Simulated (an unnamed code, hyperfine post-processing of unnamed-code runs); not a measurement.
# Reading the 7Li spectrum of LiCoPO4

Calculated values: DFT, PBEsol+U, plane-wave PAW, default files (PAW set soft_2), collinear spin, scalar-relativistic (unnamed code), contact and point-dipole shifts scaled to 340 K with Θ = 0 K (a pure Curie law); spin-only moments, above the ordering temperature.

```
Co P O Li
1.0
     4.29277    0.00000    0.00000
     0.00000   14.62690    0.00000
     0.00000    0.00000    4.76642
Co P O Li
4 4 16 4
Direct
  0.00000 0.43815 0.75000
  0.00000 0.56185 0.25000
  0.50000 0.93815 0.75000
  0.50000 0.06185 0.25000
  0.00000 0.88861 0.25000
  0.00000 0.11139 0.75000
  0.50000 0.61139 0.75000
  0.50000 0.38861 0.25000
  0.31395 0.67015 0.53589
  0.31395 0.32985 0.03589
  0.23765 0.94919 0.41316
  0.23765 0.05081 0.91316
  0.26235 0.44919 0.41316
  0.26235 0.55081 0.91316
  0.18605 0.82985 0.03589
  0.18605 0.17015 0.53589
  0.81395 0.82985 0.46411
  0.81395 0.17015 0.96411
  0.73765 0.55081 0.58684
  0.73765 0.44919 0.08684
  0.76235 0.94919 0.08684
  0.76235 0.05081 0.58684
  0.68605 0.67015 0.96411
  0.68605 0.32985 0.46411
  0.00000 0.74993 0.75000
  0.00000 0.25007 0.25000
  0.50000 0.75007 0.25000
  0.50000 0.24993 0.75000
```

7Li MAS at 7.05 T (116.7 MHz), 30 kHz, 340 K; contact and dipolar shift alone, no orbital or quadrupolar part; lines under 1.5 % of the strongest are left out. NMR lines, with heights relative to the strongest:

| position (ppm) | intensity |
| --- | --- |
| -738.5 | 3.3 |
| -481.3 | 26 |
| -224.2 | 100 |
| 33.0 | 61 |
| 290.1 | 28 |
| 547.3 | 40 |
| 804.4 | 12 |
| 1061.6 | 4.0 |

**Question.** Which lines are isotropic ones rather than spinning sidebands, and which Li atoms give them?

Sidebands are spaced by 257 ppm (the spinning rate over the resonance of 116.7 MHz). An isotropic line need not be the tallest: it is the area-weighted centre of its own family of sidebands, and the one that stays put when the rate is changed. Isotropic shifts: 33 ppm for atom 25 and the 3 atoms equivalent to it (4 Co through links of 103 to 106° (4)), reduced anisotropy 867 ppm.

Measured cost: 2.3 min on 4 threads of Arm Neoverse V1, shared host (unnamed code, SCF and fields at the nuclei, PBEsol+U, spin-polarised, LiCoPO4, 28 atoms, k-mesh 6×2×5, cutoff 420 eV).

[Logs are printed without paths, hosts, clocks, repeated set-up lines and the standing remarks that a program may print on its own settings, such as how far it seeks lower states.]

[Hosts, paths, dates, database ids (printed as entryN), source tags and the programs' standing remarks are cut or masked in the printed files.]
